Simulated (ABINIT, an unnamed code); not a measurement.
# ZnS (F-43m): elastic constants by linear response, part 2 of 3

How stiff is ZnS (F-43m), and how do its ions respond?

ABINIT 10.8.3; DFT LDA, scalar-relativistic, plane waves, PseudoDojo norm-conserving pseudopotentials.

So far. Step 3 (Relaxing the cell and atoms): The volume changes by -5.9 % in this run and stands -5.9 % from the first cell. The relaxed cell has a = 5.295 Å (conventional setting).

The database entry behind the starting cell differs from later determinations by our own check (about 0.1 % short), so it need not match the best structure at ambient conditions.

### Step 6. Linear response at Γ

The derivative of the wavefunctions by k comes first, since the response to a field is built on it; then the field and the displacements that symmetry doesn't supply are solved at q = 0. Strain perturbations add the elastic and piezoelectric tensors.

It reads the wavefunctions written in step 4.

File dfpt_gamma.abi:

```
ndtset 2

# common to the responses
getwfk_filepath "gso_WFK"
kptopt 2
nqpt 1
qpt 0.0 0.0 0.0
asr 0
chneut 0

# d/dk
rfelfd1 2
rfdir1 1 1 1
iscf1 -3
tolwfr1 1.0d-20

# displacements, field, strain
rfphon2 1
rfatpol2 1 2
rfdir2 1 1 1
rfelfd2 3
getddk2 1
rfstrs2 3
tolvrs2 1.0d-10
prtwf2 0

# basis, mesh and filling
ecut 51.0
ecutsm 3.0
ngkpt 8 8 8
nshiftk 4
shiftk 
    0.5 0.5 0.5
    0.5 0.0 0.0
    0.0 0.5 0.0
    0.0 0.0 0.5
istwfk *1
occopt 1
nband 13
nstep 100
diemac 9.0
prtebands 0
prtgsr 0
useylm 1

# cell and atoms
acell 3*1.0 Angstrom
rprim 
    -2.647584895 0.0 2.647584895
    0.0 2.647584895 2.647584895
    -2.647584895 2.647584895 0.0
ntypat 2
znucl 30 16
natom 2
typat 1 2
xred 
    0.25 0.25 0.25
    0.0 0.0 0.0
pp_dirpath "./pseudo"
pseudos "Zn.upf, S.upf"
```

On the command line:

```bash
$ OMP_NUM_THREADS=1 mpirun -n 8 abinit dfpt_gamma.abi > dfpt_gamma.log
```

Numbers of over 12 decimals in the logs are rounded to 6 here.

dfpt_gamma.abo, the main output file:

```text
[banners, grids, parts of the stress and lines that vanish by symmetry left out]
- input  file    -> dfpt_gamma.abi
- output file    -> dfpt_gamma.abo
- root for input  files -> dfpt_gammai
[...]
DATASET    1 : space group F-4 3 m (#216); Bravais cF (face-center cubic)
[...]
nfft =      110592          nkpt =        1024
[...]
DATASET    2 : space group F-4 3 m (#216); Bravais cF (face-center cubic)
[...]
nfft =      110592          nkpt =        1024
[...]
== DATASET  1 ==================================================================
[...]
cutoff_energies: {ecut:  51.0, pawecutdg:  -1.0, }
[...]
- 16.00000   6.00000  180309                  znucl, zion, pspdat
[...]
Perturbation : derivative vs k along direction   1
[...]
-ETOT  1  -36.104490055970     -3.610E+01 4.797E+00 0.000E+00
 ETOT  2  -36.256473132175     -1.520E-01 7.916E-02 0.000E+00
 ETOT  3  -36.259824735604     -3.352E-03 7.995E-03 0.000E+00
 ETOT  4  -36.259965760750     -1.410E-04 8.905E-04 0.000E+00
 ETOT  5  -36.259975047056     -9.286E-06 7.475E-05 0.000E+00
[...]
At SCF step   24   max residual=  9.99E-21 < tolwfr=  1.00E-20 =>converged.
[...]
Perturbation : derivative vs k along direction   2
[...]
-ETOT  1  -36.104490055562     -3.610E+01 4.797E+00 0.000E+00
[...]
At SCF step   24   max residual=  9.99E-21 < tolwfr=  1.00E-20 =>converged.
[...]
Perturbation : derivative vs k along direction   3
[...]
-ETOT  1  -36.104490055155     -3.610E+01 4.797E+00 0.000E+00
[...]
At SCF step   24   max residual=  9.99E-21 < tolwfr=  1.00E-20 =>converged.
[...]
1        1       0.9569952156   -0.0000000000
     1        2      -0.4784976078    0.0000000000
     1        3      -0.4784976078    0.0000000000
     2        1      -0.4784976078    0.0000000000
     2        2       0.9569952156   -0.0000000000
     2        3       0.4784976078   -0.0000000000
     3        1      -0.4784976078    0.0000000000
     3        2       0.4784976078   -0.0000000000
     3        3       0.9569952156   -0.0000000000
[...]
== DATASET  2 ==================================================================
[...]
cutoff_energies: {ecut:  51.0, pawecutdg:  -1.0, }
[...]
Perturbation : displacement of atom   1   along direction   1
[...]
-ETOT  1   29.523659765835     -2.611E+04 2.367E+01 6.187E+03
[...]
At SCF step   14       vres2   =  1.01E-11 < tolvrs=  1.00E-10 =>converged.
[...]
Perturbation : displacement of atom   2   along direction   1
[...]
-ETOT  1   4.328159     -3.464E+02 3.258E+00 1.711E+03
[...]
At SCF step   12       vres2   =  5.84E-12 < tolvrs=  1.00E-10 =>converged.
[...]
Perturbation : homogeneous electric field along direction   1
[...]
-ETOT  1  -112.75952950078     -1.128E+02 1.627E+01 6.047E+04
[...]
At SCF step   13       vres2   =  9.22E-12 < tolvrs=  1.00E-10 =>converged.
[...]
-ETOT  1   92.913744041252     -1.604E+02 1.812E+02 2.490E+05
[...]
At SCF step   13       vres2   =  1.59E-11 < tolvrs=  1.00E-10 =>converged.
[...]
-ETOT  1   92.916206697360     -1.604E+02 1.812E+02 2.490E+05
[...]
-ETOT  1   92.916713290096     -1.604E+02 1.812E+02 2.490E+05
[...]
-ETOT  1   7.180391     -1.333E+02 1.974E+01 3.525E+04
[...]
-ETOT  1   7.179945     -1.333E+02 1.974E+01 3.525E+04
[...]
At SCF step   11       vres2   =  8.04E-12 < tolvrs=  1.00E-10 =>converged.
[...]
-ETOT  1   7.179467     -1.333E+02 1.974E+01 3.525E+04
[...]
ETOT 10  0.691678     -6.946E-11 5.405E-10 2.843E-09
 ETOT 11  0.691678     -9.237E-12 3.852E-11 7.977E-12
 At SCF step   11       vres2   =  7.98E-12 < tolvrs=  1.00E-10 =>converged.
[...]
Dielectric tensor, in cartesian coordinates,
[...]
1    4   1    4         6.2130359835        -0.0000000000
   1    4   2    4        -0.0000000000        -0.0000000000
   1    4   3    4        -0.0000000000        -0.0000000000
   2    4   1    4        -0.0000000000        -0.0000000000
   2    4   2    4         6.2130359835        -0.0000000000
   2    4   3    4         0.0000000000        -0.0000000000
   3    4   1    4        -0.0000000000        -0.0000000000
   3    4   2    4        -0.0000000000        -0.0000000000
   3    4   3    4         6.2130359835        -0.0000000000
  Effective charges, in cartesian coordinates,
[...]
1    1   1    4         1.9056799657         0.0000000000
   2    1   1    4        -0.0000000000         0.0000000000
   3    1   1    4         0.0000000000         0.0000000000
   1    2   1    4        -1.9056567848         0.0000000000
   2    2   1    4         0.0000000000         0.0000000000
[...]
Effective charges, in cartesian coordinates,
[...]
Rigid-atom elastic tensor , in cartesian coordinates,
[...]
Rigid-atom proper piezoelectric tensor, in cartesian coordinates,
[...]
2    4   2    6        -0.0118340103         0.0000000000
   2    4   3    6         0.0000000000         0.0000000000
   3    4   1    5         0.0000000000         0.0000000000
   3    4   2    5        -0.0000000000         0.0000000000
   3    4   3    5        -0.0000000000         0.0000000000
   3    4   1    6         0.0000000000         0.0000000000
   3    4   2    6         0.0000000000         0.0000000000
   3    4   3    6        -0.0118340103         0.0000000000
  Phonon wavevector (reduced coordinates) :  0.00000  0.00000  0.00000
 Phonon energies in Hartree :
[...]
Phonon frequencies in cm-1    :
-  3.277608E+00  3.277608E+00  3.277608E+00  2.918620E+02  2.918620E+02
-  2.918620E+02
  Phonon at Gamma, with non-analyticity in the
[...]
Phonon energies in Hartree :
[...]
Phonon frequencies in cm-1    :
-  3.277608E+00  3.277608E+00  3.277635E+00  2.918620E+02  2.918620E+02
-  3.481356E+02
  Phonon at Gamma, with non-analyticity in the
[...]
Phonon energies in Hartree :
[...]
Phonon frequencies in cm-1    :
-  3.277608E+00  3.277608E+00  3.277635E+00  2.918620E+02  2.918620E+02
-  3.481356E+02
  Phonon at Gamma, with non-analyticity in the
[...]
Phonon energies in Hartree :
[...]
Phonon frequencies in cm-1    :
-  3.277608E+00  3.277608E+00  3.277635E+00  2.918620E+02  2.918620E+02
-  3.481356E+02
[...]
fcart2     0.0000000000E+00  0.0000000000E+00  0.0000000000E+00
           strten2     0.0000000000E+00  0.0000000000E+00  0.0000000000E+00
================================================================================
```

Read from the output:

- miss of the charge sum rule: 2.32e-5 e
- largest acoustic frequency at the zone centre before the sum rule: 3.28 cm⁻¹
- highest optical zone-centre mode (no LO-TO term): 291.9 cm⁻¹
- lowest optical zone-centre mode: 291.9 cm⁻¹
- mean high-frequency dielectric constant: 6.213
- largest Born charge in size (third of the trace): 1.906 e

Born charge (rows field, columns displacement), before the sum rule (e), principal values of the symmetric part by kind of site:

```tsv
atom	atoms with these values	low	middle	high	mean
Zn1	1	1.91	1.91	1.91	1.91
S2	1	-1.91	-1.91	-1.91	-1.91
```

In full for Zn1:

```
1.91 0.00 0.00
0.00 1.91 0.00
0.00 0.00 1.91
```

High-frequency dielectric tensor:

```
6.21 0.00 0.00
0.00 6.21 0.00
0.00 0.00 6.21
```

The acoustic modes at Γ come out as far as 3.3 cm⁻¹ from zero, where they should vanish, a small numerical error; the Born charges miss their sum rule by 2.3e-5 e, which is good.

### Step 7. Modes with the sum rule

anaddb reads the merged derivatives, imposes the acoustic sum rule and charge neutrality, and adds the LO-TO term along chosen directions. Relaxed-ion constants follow from the clamped ones, the internal strain and the force constants.

File anaddb.abi:

```
ddb_filepath "gamma_DDB"
output_file "anaddb.abo"
outdata_prefix "anaddb"
asr 1
chneut 1
enunit 2
eivec 1
nph1l 1
qph1l 0.0 0.0 0.0 1.0
dieflag 3
nph2l 3
qph2l 
    1.0 0.0 0.0 0.0
    0.0 0.0 1.0 0.0
    1.0 1.0 1.0 0.0
elaflag 3
instrflag 1
piezoflag 3
```

File mrgddb.in:

```
gamma_DDB
merged
2
dfpt_gammao_DS2_DDB
gso_DDB
```

On the command line:

```bash
$ mrgddb < mrgddb.in > mrgddb.log
$ OMP_NUM_THREADS=1 anaddb anaddb.abi > anaddb.log
```

anaddb.abo, the main output file:

```text
[banners, grids, parts of the stress and lines that vanish by symmetry left out]
-outvars_anaddb: echo values of input variables ----------------------

 Flags :
[...]
Dielectric Tensor and Effective Charges
[...]
Effective charge tensors after
[...]
Phonon wavevector (reduced coordinates) :  0.00000  0.00000  0.00000
 Phonon energies in Hartree :
[...]
Phonon energies in meV     :
-  0.000000E+00  0.000000E+00  0.000000E+00  3.618515E+01  3.618515E+01
-  3.618515E+01
 Phonon frequencies in cm-1    :
-  0.000000E+00  0.000000E+00  0.000000E+00  2.918530E+02  2.918530E+02
-  2.918530E+02
 Phonon frequencies in Thz     :
-  0.000000E+00  0.000000E+00  0.000000E+00  8.749531E+00  8.749531E+00
-  8.749531E+00
 Phonon energies in Kelvin  :
-  0.000000E+00  0.000000E+00  0.000000E+00  4.199113E+02  4.199113E+02
-  4.199113E+02
[...]
-  1  0.00000000E+00  0.00000000E+00  2.37255169E-03
-     0.00000000E+00  0.00000000E+00  0.00000000E+00
-  2  0.00000000E+00  0.00000000E+00  2.37255127E-03
-     0.00000000E+00  0.00000000E+00  0.00000000E+00
[...]
-  1  0.00000000E+00 -2.37255169E-03  0.00000000E+00
-     0.00000000E+00  0.00000000E+00  0.00000000E+00
-  2  0.00000000E+00 -2.37255127E-03  0.00000000E+00
-     0.00000000E+00  0.00000000E+00  0.00000000E+00
[...]
-  1  2.37255169E-03  0.00000000E+00  0.00000000E+00
-     0.00000000E+00  0.00000000E+00  0.00000000E+00
-  2  2.37255127E-03  0.00000000E+00  0.00000000E+00
-     0.00000000E+00  0.00000000E+00  0.00000000E+00
[...]
-  1  0.00000000E+00  0.00000000E+00  1.66143109E-03
-     0.00000000E+00  0.00000000E+00  0.00000000E+00
-  2  0.00000000E+00  0.00000000E+00 -3.38804334E-03
-     0.00000000E+00  0.00000000E+00  0.00000000E+00
[...]
-  1  0.00000000E+00  1.66143108E-03  0.00000000E+00
-     0.00000000E+00  0.00000000E+00  0.00000000E+00
-  2 -1.47755611E-07 -3.38804334E-03  0.00000000E+00
-     0.00000000E+00  0.00000000E+00  0.00000000E+00
[...]
-  1  1.66143108E-03  0.00000000E+00  0.00000000E+00
-     0.00000000E+00  0.00000000E+00  0.00000000E+00
-  2 -3.38804334E-03  1.47756060E-07  0.00000000E+00
-     0.00000000E+00  0.00000000E+00  0.00000000E+00
[...]
-     1          0.000000     0.000000     0.000000     0.000000
-     2          0.000000    -0.000000     0.000000     0.000000
-     3          0.000000     0.000000     0.000000     0.000000
-     4          0.000014     0.000063     2.550063     2.550063
-     5          0.000111     2.550063    -0.000063     2.550063
-     6          2.550063    -0.000111    -0.000014     2.550063
[...]
-   1     Real    0.0000E+00  0.0000E+00  0.0000E+00  0.0000E+00  0.0000E+00  0.0000E+00  0.0000E+00
[...]
-   2     Real    0.0000E+00  0.0000E+00  0.0000E+00  0.0000E+00  0.0000E+00  0.0000E+00  0.0000E+00
[...]
-   3     Real    0.0000E+00  0.0000E+00  0.0000E+00  0.0000E+00  0.0000E+00  0.0000E+00  0.0000E+00
[...]
-   4     Real    0.0000E+00  5.6871E-14  9.2595E-05  1.2267E-14  4.9498E-10  2.2948E-09  9.2595E-05
[...]
-   5     Real    1.7611E-13  9.2595E-05  5.6872E-14  4.0381E-09 -1.0008E-13 -2.2948E-09  9.2595E-05
[...]
-   6     Real    9.2595E-05  1.7611E-13  0.0000E+00 -4.0382E-09 -4.9488E-10  2.1582E-14  9.2595E-05
[...]
Phonon at Gamma, with non-analyticity in the
[...]
Phonon energies in Hartree :
[...]
Phonon energies in meV     :
-  0.000000E+00  0.000000E+00  0.000000E+00  3.618515E+01  3.618515E+01
-  4.316241E+01
 Phonon frequencies in cm-1    :
-  0.000000E+00  0.000000E+00  0.000000E+00  2.918530E+02  2.918530E+02
-  3.481283E+02
 Phonon frequencies in Thz     :
-  0.000000E+00  0.000000E+00  0.000000E+00  8.749531E+00  8.749531E+00
-  1.043662E+01
 Phonon energies in Kelvin  :
-  0.000000E+00  0.000000E+00  0.000000E+00  4.199113E+02  4.199113E+02
-  5.008789E+02
[...]
-  1  0.00000000E+00  0.00000000E+00  2.37255169E-03
-     0.00000000E+00  0.00000000E+00  0.00000000E+00
-  2  0.00000000E+00  0.00000000E+00  2.37255127E-03
-     0.00000000E+00  0.00000000E+00  0.00000000E+00
[...]
Phonon at Gamma, with non-analyticity in the
[...]
Phonon energies in Hartree :
[...]
Phonon energies in meV     :
-  0.000000E+00  0.000000E+00  0.000000E+00  3.618515E+01  3.618515E+01
-  4.316241E+01
 Phonon frequencies in cm-1    :
-  0.000000E+00  0.000000E+00  0.000000E+00  2.918530E+02  2.918530E+02
-  3.481283E+02
 Phonon frequencies in Thz     :
-  0.000000E+00  0.000000E+00  0.000000E+00  8.749531E+00  8.749531E+00
-  1.043662E+01
 Phonon energies in Kelvin  :
-  0.000000E+00  0.000000E+00  0.000000E+00  4.199113E+02  4.199113E+02
-  5.008789E+02
[...]
Phonon at Gamma, with non-analyticity in the
[...]
Phonon energies in Hartree :
[...]
Phonon energies in meV     :
-  0.000000E+00  0.000000E+00  0.000000E+00  3.618515E+01  3.618515E+01
-  4.316241E+01
 Phonon frequencies in cm-1    :
-  0.000000E+00  0.000000E+00  0.000000E+00  2.918530E+02  2.918530E+02
-  3.481283E+02
 Phonon frequencies in Thz     :
-  0.000000E+00  0.000000E+00  0.000000E+00  8.749531E+00  8.749531E+00
-  1.043662E+01
 Phonon energies in Kelvin  :
-  0.000000E+00  0.000000E+00  0.000000E+00  4.199113E+02  4.199113E+02
-  5.008789E+02
[...]
-  1  4.91602431E-07 -2.37255132E-03 -1.20512701E-06
-     0.00000000E+00  0.00000000E+00  0.00000000E+00
-  2  4.91560937E-07 -2.37255094E-03 -1.20516821E-06
-     0.00000000E+00  0.00000000E+00  0.00000000E+00
[...]
-  1  2.37255160E-03  4.91386940E-07  3.70689740E-07
-     0.00000000E+00  0.00000000E+00  0.00000000E+00
-  2  2.37255122E-03  4.91428263E-07  3.70731084E-07
-     0.00000000E+00  0.00000000E+00  0.00000000E+00
[...]
-  1  2.29291779E-04  1.04325980E-03 -1.27255158E-03
-     0.00000000E+00  0.00000000E+00  0.00000000E+00
-  2 -4.67579121E-04 -2.12744871E-03  2.59502783E-03
-     0.00000000E+00  0.00000000E+00  0.00000000E+00
[...]
-  1  1.33703432E-03 -8.67089668E-04 -4.69944656E-04
-     0.00000000E+00  0.00000000E+00  0.00000000E+00
-  2 -2.72652310E-03  1.76819695E-03  9.58326155E-04
-     0.00000000E+00  0.00000000E+00  0.00000000E+00
[...]
Direction                     Dielectric constant
[...]
Elastic Tensor (clamped ion) (unit:10^2GP):
[...]
Elastic Tensor (relaxed ion) (unit:10^2GP):
[...]
Calculation of the tensor related to piezoelectric effetc
[...]
Proper piezoelectric constants (clamped ion) (unit:c/m^2)
[...]
Increase cutoff energy or k-points sampling.
[...]
Proper piezoelectric constants (relaxed ion) (unit:c/m^2)
[...]
-0.00000000      0.14718995     -0.00000000
      0.00000000     -0.00000000      0.14718995
-
```

Read from the output:

```
miss of the charge sum rule          : 2.30e-5 e
mean static dielectric constant      : 8.84
highest mode moved by the LO-TO term : 348.1 cm⁻¹
```

No LO-TO term; unit eigenvectors of the mass-weighted matrix, from anaddb's displacements. Modes at Γ, with each element's share of the kinetic energy:

```tsv
mode	frequency (cm⁻¹)	symmetry	Zn %	S %
1	0.0	acoustic	67	33
2	0.0	acoustic	67	33
3	0.0	acoustic	67	33
4	291.9	T2	33	67
5	291.9	T2	33	67
6	291.9	T2	33	67
```

Displacements in mode 4 (291.9 cm⁻¹), the largest set to 1:
```
Zn1  0.00  0.00  0.49
S2   0.00  0.00 -1.00
```

Trace of the oscillator strength, degenerate modes summed. Infrared lines, with heights relative to the strongest:

```tsv
position (cm⁻¹)	lines merged	IR intensity, relative
292	3	100
```

Static dielectric tensor (ions relaxed, fixed cell):

```
8.84 0.00 0.00
0.00 8.84 0.00
0.00 0.00 8.84
```

C, clamped ions (GPa):

```
116.8  71.5  71.5   0.0   0.0   0.0
 71.5 116.8  71.5   0.0   0.0   0.0
 71.5  71.5 116.8   0.0   0.0   0.0
  0.0   0.0   0.0  81.2   0.0   0.0
  0.0   0.0   0.0   0.0  81.2   0.0
  0.0   0.0   0.0   0.0   0.0  81.2
```

C, relaxed ions (GPa):

```
116.8  71.5  71.5   0.0   0.0   0.0
 71.5 116.8  71.5   0.0   0.0   0.0
 71.5  71.5 116.8   0.0   0.0   0.0
  0.0   0.0   0.0  52.0   0.0   0.0
  0.0   0.0   0.0   0.0  52.0   0.0
  0.0   0.0   0.0   0.0   0.0  52.0
```

Piezoelectric e, clamped ions (C/m²). Tensor:

```tsv
field along	xx	yy	zz	yz	xz	xy
x	0	0	0	-0.6771	0	0
y	0	0	0	0	-0.6771	0
z	0	0	0	0	0	-0.6771
```

Piezoelectric e, relaxed ions (C/m²). Tensor:

```tsv
field along	xx	yy	zz	yz	xz	xy
x	0	0	0	0.1472	0	0
y	0	0	0	0	0.1472	0
z	0	0	0	0	0	0.1472
```

The rule moves no optical mode by more than 0.1 cm⁻¹.

(Part 2 of 3 ends here.)

[Host names and launcher messages were left out of these logs when they were recorded.]

[Logs are printed without paths, hosts, clocks, repeated set-up lines and the standing remarks that a program may print on its own settings, such as how far it seeks lower states.]

[Hosts, paths, dates, database ids (printed as entryN), source tags and the programs' standing remarks are cut or masked in the printed files.]
